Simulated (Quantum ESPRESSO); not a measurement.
**NaFeAs: magnetism against volume**

Wanted: the trend of the moments of NaFeAs with volume.

Method: PBE; plane waves with GBRV 1.5 PBE potentials, no spin-orbit coupling, in Quantum ESPRESSO 7.5.

## Step 1: Starting point

It takes space group P4/nmm (No. 129, tetragonal). The conventional cell has a = 3.877 Å, b = 3.877 Å, c = 7.322 Å, α = 90.00°, β = 90.00°, γ = 90.00°. Nearest to Na lie 5 As at 2.94 to 3.14 Å and 4 Fe at 3.26 Å. Nearest to Fe lie 4 As at 2.49 Å and 4 Fe at 2.74 Å and 4 Na at 3.26 Å. As has 4 Fe at 2.49 Å and 5 Na at 2.94 to 3.14 Å nearest. Farther neighbours are not listed.

The cell comes from Materials Project 2023-11-01, a database of computed structures, and need not be the stable phase.

## Step 2: Volume 0.92, ferro ++

All lengths scale alike; the factor is that of the volume. Atoms keep their fractional places. Seeded atoms are those given a starting moment.

Input file pw.in:

```
&CONTROL
  calculation = 'scf'
  prefix = 'pwscf'
  outdir = './tmp'
  pseudo_dir = './pseudo'
  disk_io = 'nowf'
  tprnfor = .true.
  tstress = .true.
/
&SYSTEM
  ibrav = 0
  nat = 6
  ntyp = 3
  ecutwfc = 40
  ecutrho = 280
  nbnd = 43
  occupations = 'smearing'
  smearing = 'fd'
  degauss = 0.00367493
  nspin = 2
  starting_magnetization(1) = 0
  starting_magnetization(2) = 0.175
  starting_magnetization(3) = 0
/
&ELECTRONS
  conv_thr = 1.2d-08
  electron_maxstep = 150
  mixing_beta = 0.3
/
ATOMIC_SPECIES
Na     22.9898 na_pbe_v1.5.uspp.F.UPF
Fe     55.8450 fe_pbe_v1.5.uspp.F.UPF
As     74.9216 as_pbe_v1.uspp.F.UPF
CELL_PARAMETERS bohr
   7.1252141790    0.0000000000    0.0000000000
   0.0000000000    7.1252141790    0.0000000000
   0.0000000000    0.0000000000   13.4576034498
ATOMIC_POSITIONS crystal
Na      0.0000000000    0.5000000000    0.3571843000
Na      0.5000000000    0.0000000000    0.6428157000
Fe      0.0000000000    0.0000000000    0.0000000000
Fe      0.5000000000    0.5000000000    0.0000000000
As      0.5000000000    0.0000000000    0.2137191700
As      0.0000000000    0.5000000000    0.7862808300
K_POINTS automatic
8 8 4 0 0 0
```

Command:

```sh
> OMP_NUM_THREADS=1 mpirun -n 2 pw.x -nk 2 -in pw.in > pw.out
```

Log:

```text
Program PWSCF v.7.5 starts

     Message from routine setup:
     using ibrav=0 with symmetry is DISCOURAGED, use correct ibrav instead

     K-points division:     npool     =       2
     Subspace diagonalization in iterative solution of the eigenvalue problem:

     bravais-lattice index     =            0
     lattice parameter (alat)  =       7.1252  a.u.
     unit-cell volume          =     683.2247 (a.u.)^3
     number of atoms/cell      =            6
     number of atomic types    =            3
     number of electrons       =        60.00
     number of Kohn-Sham states=           43
     kinetic-energy cutoff     =      40.0000  Ry
     charge density cutoff     =     280.0000  Ry
     scf convergence threshold =      1.2E-08
     mixing beta               =       0.3000
     number of iterations used =            8  plain     mixing
     Exchange-correlation= SLA  PW   PBE  PBE
                           (   1   4   3   4   0   0   0)

     celldm(1)=   7.125214  celldm(2)=   0.000000  celldm(3)=   0.000000
     celldm(4)=   0.000000  celldm(5)=   0.000000  celldm(6)=   0.000000

     crystal axes: (cart. coord. in units of alat)
               a(1) = (   1.000000   0.000000   0.000000 )
               a(2) = (   0.000000   1.000000   0.000000 )
               a(3) = (   0.000000   0.000000   1.888730 )

     reciprocal axes: (cart. coord. in units 2 pi/alat)
               b(1) = (  1.000000  0.000000  0.000000 )
               b(2) = (  0.000000  1.000000  0.000000 )
               b(3) = (  0.000000  0.000000  0.529456 )

     PseudoPot. # 1 for Na read from file:
     na_pbe_v1.5.uspp.F.UPF
     Pseudo is Ultrasoft, Zval =  9.0

     PseudoPot. # 2 for Fe read from file:
     fe_pbe_v1.5.uspp.F.UPF
     Pseudo is Ultrasoft + core correction, Zval = 16.0

     PseudoPot. # 3 for As read from file:
     as_pbe_v1.uspp.F.UPF
     Pseudo is Ultrasoft + core correction, Zval =  5.0

     atomic species   valence    mass     pseudopotential
     Na                9.00    22.98980     Na( 1.00)
     Fe               16.00    55.84500     Fe( 1.00)
     As                5.00    74.92160     As( 1.00)

     Starting magnetic structure
     atomic species   magnetization
     Na              0.000
     Fe              0.175
     As              0.000

     16 Sym. Ops., with inversion, found ( 8 have fractional translation)

   Cartesian axes

     site n.     atom                  positions (alat units)
         1        Na     tau(   1) = (   0.0000000   0.5000000   0.6746246  )
         2        Na     tau(   2) = (   0.5000000   0.0000000   1.2141051  )
         3        Fe     tau(   3) = (   0.0000000   0.0000000   0.0000000  )
         4        Fe     tau(   4) = (   0.5000000   0.5000000   0.0000000  )
         5        As     tau(   5) = (   0.5000000   0.0000000   0.4036577  )
         6        As     tau(   6) = (   0.0000000   0.5000000   1.4850719  )

     number of k points=    45  Fermi-Dirac smearing, width (Ry)=  0.0037
                       cart. coord. in units 2pi/alat
        k(    1) = (   0.0000000   0.0000000   0.0000000), wk =   0.0039062
        k(    2) = (   0.0000000   0.0000000   0.1323641), wk =   0.0078125
        k(    3) = (   0.0000000   0.0000000  -0.2647282), wk =   0.0039062
        k(    4) = (   0.0000000   0.1250000   0.0000000), wk =   0.0156250
        k(    5) = (   0.0000000   0.1250000   0.1323641), wk =   0.0312500
        [... 40 further k-points ...]

     Dense  grid:    53979 G-vectors     FFT dimensions: (  40,  40,  72)

     Smooth grid:    23319 G-vectors     FFT dimensions: (  30,  30,  60)

     Check: negative core charge=   -0.000017
     Generating pointlists ...
     new r_m :   0.3124 (alat units)  2.2257 (a.u.) for type    1
     new r_m :   0.2651 (alat units)  1.8887 (a.u.) for type    2
     new r_m :   0.2651 (alat units)  1.8887 (a.u.) for type    3

     Initial potential from superposition of free atoms

     starting charge      57.9869, renormalised to      60.0000
     Starting wfcs are   44 randomized atomic wfcs

     Self-consistent Calculation

     iteration #  1     ecut=    40.00 Ry     beta= 0.30
     Davidson diagonalization with overlap
     ethr =  1.00E-02,  avg # of iterations =  4.9

     total energy              =    -769.98849279 Ry
     estimated scf accuracy    <       6.79208386 Ry

     total magnetization       =     1.84 Bohr mag/cell
     absolute magnetization    =     2.68 Bohr mag/cell

     iteration #  2     ecut=    40.00 Ry     beta= 0.30
     Davidson diagonalization with overlap
     ethr =  1.00E-02,  avg # of iterations =  2.5

     total energy              =    -769.31950019 Ry
     estimated scf accuracy    <      29.97251403 Ry

     total magnetization       =     1.51 Bohr mag/cell
     absolute magnetization    =     2.11 Bohr mag/cell

     [... further iterations left out ...]

     iteration # 15     ecut=    40.00 Ry     beta= 0.30
     Davidson diagonalization with overlap
     ethr =  2.68E-10,  avg # of iterations =  2.9

     total energy              =    -772.03020111 Ry
     estimated scf accuracy    <       0.00000004 Ry

     total magnetization       =     3.48 Bohr mag/cell
     absolute magnetization    =     3.91 Bohr mag/cell

     iteration # 16     ecut=    40.00 Ry     beta= 0.30
     Davidson diagonalization with overlap
     ethr =  6.41E-11,  avg # of iterations =  2.7

     Magnetic moment per site  (integrated on atomic sphere of radius R)
     atom   1 (R=0.312)  charge=  8.2775  magn=  0.0084
     atom   2 (R=0.312)  charge=  8.2775  magn=  0.0084
     atom   3 (R=0.265)  charge= 14.2950  magn=  1.7433
     atom   4 (R=0.265)  charge= 14.2950  magn=  1.7433
     atom   5 (R=0.265)  charge=  2.6846  magn= -0.0571
     atom   6 (R=0.265)  charge=  2.6846  magn= -0.0571

     End of self-consistent calculation

     [... lines left out ...]
     the Fermi energy is     9.1735 ev

!    total energy              =    -772.03020123 Ry
     estimated scf accuracy    <          7.1E-09 Ry
     smearing contrib. (-TS)   =      -0.00263782 Ry
     internal energy E=F+TS    =    -772.02756340 Ry

     The total energy is F=E-TS. E is the sum of the following terms:
     one-electron contribution =    -605.36181549 Ry
     hartree contribution      =     323.27038803 Ry
     xc contribution           =    -150.54000179 Ry
     ewald contribution        =    -339.39613415 Ry

     total magnetization       =     3.48 Bohr mag/cell
     absolute magnetization    =     3.91 Bohr mag/cell

     convergence has been achieved in  16 iterations

     Forces acting on atoms (cartesian axes, Ry/au):

     atom    1 type  1   force =     0.00000000    0.00000000    0.00316638
     atom    2 type  1   force =     0.00000000    0.00000000   -0.00316638
     atom    3 type  2   force =     0.00000000    0.00000000    0.00000000
     atom    4 type  2   force =     0.00000000    0.00000000    0.00000000
     atom    5 type  3   force =     0.00000000    0.00000000   -0.00680314
     atom    6 type  3   force =     0.00000000    0.00000000    0.00680314

     Total force =     0.010612     Total SCF correction =     0.000033

     Computing stress (Cartesian axis) and pressure

          total   stress  (Ry/bohr**3)                   (kbar)     P=       28.60
   0.00017363   0.00000000   0.00000000           25.54        0.00        0.00
   0.00000000   0.00017363   0.00000000            0.00       25.54        0.00
   0.00000000   0.00000000   0.00023604            0.00        0.00       34.72

=------------------------------------------------------------------------------=
   JOB DONE.
=------------------------------------------------------------------------------=
```

It took 83 s on 2 MPI ranks of Intel Xeon 6975P-C (Granite Rapids), shared host; peak memory 0.45 GiB.

Spin moment in the atom's sphere by atom:

```tsv
atom	spin moment in the atom's sphere (μB)
Na1	0.01
Na2	0.01
Fe3	1.74
Fe4	1.74
As5	-0.06
As6	-0.06
```

Numbers from this step:

* smearing term TS: 0.03589 eV
* pressure: 2.860 GPa
* magnetization: 3.48 μB
* absolute magnetization: 3.913 μB
* final state: ferromagnetic

## Step 3: Volume 0.92, antiferro +-

pw.in: that of step 2 with these lines changed.

```diff
@@ -12,6 +12,6 @@
   nat = 6
-  ntyp = 3
+  ntyp = 4
   ecutwfc = 40
   ecutrho = 280
-  nbnd = 43
+  nbnd = 40
   occupations = 'smearing'
@@ -22,3 +22,4 @@
   starting_magnetization(2) = 0.175
-  starting_magnetization(3) = 0
+  starting_magnetization(3) = -0.175
+  starting_magnetization(4) = 0
 /
@@ -31,3 +32,4 @@
 Na     22.9898 na_pbe_v1.5.uspp.F.UPF
-Fe     55.8450 fe_pbe_v1.5.uspp.F.UPF
+Fe1    55.8450 fe_pbe_v1.5.uspp.F.UPF
+Fe2    55.8450 fe_pbe_v1.5.uspp.F.UPF
 As     74.9216 as_pbe_v1.uspp.F.UPF
@@ -40,4 +42,4 @@
 Na      0.5000000000    0.0000000000    0.6428157000
-Fe      0.0000000000    0.0000000000    0.0000000000
-Fe      0.5000000000    0.5000000000    0.0000000000
+Fe1     0.0000000000    0.0000000000    0.0000000000
+Fe2     0.5000000000    0.5000000000    0.0000000000
 As      0.5000000000    0.0000000000    0.2137191700
```

Log:

```text
     [... lines left out ...]
Program PWSCF v.7.5 starts
     [... lines left out ...]
     number of atoms/cell      =            6
     [... lines left out ...]
     number of electrons       =        60.00
     number of Kohn-Sham states=           40
     kinetic-energy cutoff     =      40.0000  Ry
     charge density cutoff     =     280.0000  Ry
     scf convergence threshold =      1.2E-08
     [... lines left out ...]
      8 Sym. Ops. (no inversion) found
     [... lines left out ...]
     number of k points=    45  Fermi-Dirac smearing, width (Ry)=  0.0037
     [... lines left out ...]
     iteration # 19     ecut=    40.00 Ry     beta= 0.30
     [... lines left out ...]
     Magnetic moment per site  (integrated on atomic sphere of radius R)
     atom   1 (R=0.312)  charge=  8.2746  magn=  0.0000
     atom   2 (R=0.312)  charge=  8.2746  magn=  0.0000
     atom   3 (R=0.265)  charge= 14.3027  magn=  1.9589
     atom   4 (R=0.265)  charge= 14.3027  magn= -1.9590
     atom   5 (R=0.265)  charge=  2.6966  magn=  0.0000
     atom   6 (R=0.265)  charge=  2.6966  magn=  0.0000
     [... lines left out ...]
     the Fermi energy is     9.2531 ev
!    total energy              =    -772.03477674 Ry
     estimated scf accuracy    <          4.1E-09 Ry
     smearing contrib. (-TS)   =      -0.00263246 Ry
     [... lines left out ...]
     total magnetization       =    -0.00 Bohr mag/cell
     absolute magnetization    =     4.39 Bohr mag/cell
     convergence has been achieved in  19 iterations
     [... lines left out ...]
     Total force =     0.039556     Total SCF correction =     0.000040
     [... lines left out ...]
          total   stress  (Ry/bohr**3)                   (kbar)     P=       40.72
     [... lines left out ...]
```

Wall time 91 s (2 MPI ranks); peak memory 0.51 GiB.

Spin moment in the atom's sphere by atom:

```tsv
atom	spin moment in the atom's sphere (μB)
Na1	0.00
Na2	0.00
Fe3	1.96
Fe4	-1.96
As5	0.00
As6	0.00
```

Read from the output:

| Property | Result |
| --- | --- |
| smearing term TS | 0.03582 eV |
| pressure | 4.072 GPa |
| magnetization | 0 μB |
| absolute magnetization | 4.394 μB |
| final state | antiferromagnetic |

## Step 4: Volume 0.92, no spin polarisation

pw.in: that of step 3 with these lines changed.

```diff
@@ -12,3 +12,3 @@
   nat = 6
-  ntyp = 4
+  ntyp = 3
   ecutwfc = 40
@@ -19,7 +19,2 @@
   degauss = 0.00367493
-  nspin = 2
-  starting_magnetization(1) = 0
-  starting_magnetization(2) = 0.175
-  starting_magnetization(3) = -0.175
-  starting_magnetization(4) = 0
 /
@@ -32,4 +27,3 @@
 Na     22.9898 na_pbe_v1.5.uspp.F.UPF
-Fe1    55.8450 fe_pbe_v1.5.uspp.F.UPF
-Fe2    55.8450 fe_pbe_v1.5.uspp.F.UPF
+Fe     55.8450 fe_pbe_v1.5.uspp.F.UPF
 As     74.9216 as_pbe_v1.uspp.F.UPF
@@ -42,4 +36,4 @@
 Na      0.5000000000    0.0000000000    0.6428157000
-Fe1     0.0000000000    0.0000000000    0.0000000000
-Fe2     0.5000000000    0.5000000000    0.0000000000
+Fe      0.0000000000    0.0000000000    0.0000000000
+Fe      0.5000000000    0.5000000000    0.0000000000
 As      0.5000000000    0.0000000000    0.2137191700
```

Log:

```text
     [... lines left out ...]
Program PWSCF v.7.5 starts
     [... lines left out ...]
     number of atoms/cell      =            6
     [... lines left out ...]
     number of electrons       =        60.00
     number of Kohn-Sham states=           40
     kinetic-energy cutoff     =      40.0000  Ry
     charge density cutoff     =     280.0000  Ry
     scf convergence threshold =      1.2E-08
     [... lines left out ...]
     16 Sym. Ops., with inversion, found ( 8 have fractional translation)
     [... lines left out ...]
     number of k points=    45  Fermi-Dirac smearing, width (Ry)=  0.0037
     [... lines left out ...]
     iteration # 14     ecut=    40.00 Ry     beta= 0.30
     [... lines left out ...]
     the Fermi energy is     9.2349 ev
!    total energy              =    -772.01092479 Ry
     estimated scf accuracy    <          7.8E-10 Ry
     smearing contrib. (-TS)   =      -0.00289026 Ry
     [... lines left out ...]
     convergence has been achieved in  14 iterations
     [... lines left out ...]
     Total force =     0.095550     Total SCF correction =     0.000021
     [... lines left out ...]
          total   stress  (Ry/bohr**3)                   (kbar)     P=       -5.76
     [... lines left out ...]
```

It took 39 s on 2 MPI ranks; peak memory 0.41 GiB.

Read from the output:

| Quantity | Value |
| --- | --- |
| smearing term TS | 0.03932 eV |
| pressure | -0.576 GPa |
| final state | non-magnetic (no spin polarisation) |

## Step 5: Volume 1.08, ferro ++

pw.in: that of step 4 with these lines changed.

```diff
@@ -15,3 +15,3 @@
   ecutrho = 280
-  nbnd = 40
+  nbnd = 43
   occupations = 'smearing'
@@ -19,2 +19,6 @@
   degauss = 0.00367493
+  nspin = 2
+  starting_magnetization(1) = 0
+  starting_magnetization(2) = 0.175
+  starting_magnetization(3) = 0
 /
@@ -30,5 +34,5 @@
 CELL_PARAMETERS bohr
-   7.1252141790    0.0000000000    0.0000000000
-   0.0000000000    7.1252141790    0.0000000000
-   0.0000000000    0.0000000000   13.4576034498
+   7.5164002706    0.0000000000    0.0000000000
+   0.0000000000    7.5164002706    0.0000000000
+   0.0000000000    0.0000000000   14.1964482289
 ATOMIC_POSITIONS crystal
```

Log:

```text
     [... lines left out ...]
Program PWSCF v.7.5 starts
     [... lines left out ...]
     number of atoms/cell      =            6
     [... lines left out ...]
     number of electrons       =        60.00
     number of Kohn-Sham states=           43
     kinetic-energy cutoff     =      40.0000  Ry
     charge density cutoff     =     280.0000  Ry
     scf convergence threshold =      1.2E-08
     [... lines left out ...]
     16 Sym. Ops., with inversion, found ( 8 have fractional translation)
     [... lines left out ...]
     number of k points=    45  Fermi-Dirac smearing, width (Ry)=  0.0037
     [... lines left out ...]
     iteration # 16     ecut=    40.00 Ry     beta= 0.30
     [... lines left out ...]
     Magnetic moment per site  (integrated on atomic sphere of radius R)
     atom   1 (R=0.312)  charge=  8.2760  magn=  0.0103
     atom   2 (R=0.312)  charge=  8.2760  magn=  0.0103
     atom   3 (R=0.265)  charge= 14.3959  magn=  2.7260
     atom   4 (R=0.265)  charge= 14.3959  magn=  2.7260
     atom   5 (R=0.265)  charge=  2.9364  magn= -0.0418
     atom   6 (R=0.265)  charge=  2.9364  magn= -0.0418
     [... lines left out ...]
     the Fermi energy is     7.1933 ev
!    total energy              =    -772.02398264 Ry
     estimated scf accuracy    <       0.00000001 Ry
     smearing contrib. (-TS)   =      -0.00274000 Ry
     [... lines left out ...]
     total magnetization       =     5.54 Bohr mag/cell
     absolute magnetization    =     5.97 Bohr mag/cell
     convergence has been achieved in  16 iterations
     [... lines left out ...]
     Total force =     0.035307     Total SCF correction =     0.000084
     [... lines left out ...]
          total   stress  (Ry/bohr**3)                   (kbar)     P=      -43.46
     [... lines left out ...]
```

It took 90 s on 2 MPI ranks; peak memory 0.6 GiB; 3 min of CPU time.

Read from the output:

| Item | Value |
| --- | --- |
| smearing term TS | 0.03728 eV |
| pressure | -4.346 GPa |
| magnetization | 5.541 μB |
| absolute magnetization | 5.97 μB |
| final state | ferromagnetic |
| largest moment | 2.726 μB |

## Step 6: The series

The runs not shown differ from these in the moved quantity alone.

States, by row:

```tsv
volume	ferro ++	antiferro +-	no spin polarisation
0.92	ferromagnetic	antiferromagnetic	non-magnetic
0.96	ferromagnetic	antiferromagnetic	non-magnetic
1	ferromagnetic	antiferromagnetic	non-magnetic
1.04	ferromagnetic	antiferromagnetic	non-magnetic
1.08	ferromagnetic	antiferromagnetic	non-magnetic
```

The largest site moment by volume:

```tsv
volume (factor)	ferro ++ (μB)	antiferro +- (μB)
0.9200	1.74	1.96
0.9600	2.28	2.16
1.0000	2.46	2.32
1.0400	2.59	2.46
1.0800	2.73	2.57
```

Energy less that of the parallel start against volume; values in meV a seeded atom:

```tsv
volume (factor)	antiferro +-	no spin polarisation
0.9200	-31.1	131
0.9600	-40.3	189
1.0000	-34.1	267
1.0400	-28.8	347
1.0800	-23.0	428
```

The energy over the lowest by volume; values in meV an atom:

```tsv
volume (factor)	ferro ++	antiferro +-	no spin polarisation
0.9200	22.4	12.0	66.1
0.9600	13.4	0	76.5
1.0000	11.7	0.375	101
1.0400	20.2	10.6	136
1.0800	36.5	28.9	179
```

## Step 7: Summary of results

| Quantity | Value |
| --- | --- |
| moment, parallel start | 1.74 to 2.73 μB |
| states met from these starts | antiferromagnetic and ferromagnetic |

**Reading.** The moment of the parallel start goes from 1.74 μB at 0.92 to 2.73 μB at 1.08. The net moment of the cell goes from 3.48 to 5.54 μB. The radius of the spheres follows the nearest distance, so part of the change of the site moments is the spheres'. The largest moment of the start antiferro +- lies between 1.96 and 2.57 μB. The start antiferro +- lies under the parallel one at every finished point, by 23.0 to 40.3 meV a seeded atom.

[Logs and program files are shortened in this print: banners, set-up blocks, solver, clock and traceback lines can be left out without a mark of their own.]

[Logs are printed without paths, hosts, clocks, repeated set-up lines and the standing remarks that a program may print on its own settings, such as how far it seeks lower states.]

[Hosts, paths, dates, database ids (printed as entryN), source tags and the programs' standing remarks are cut or masked in the printed files.]

[Where a cell is said to come from a database of computed structures, the database is the Materials Project.]
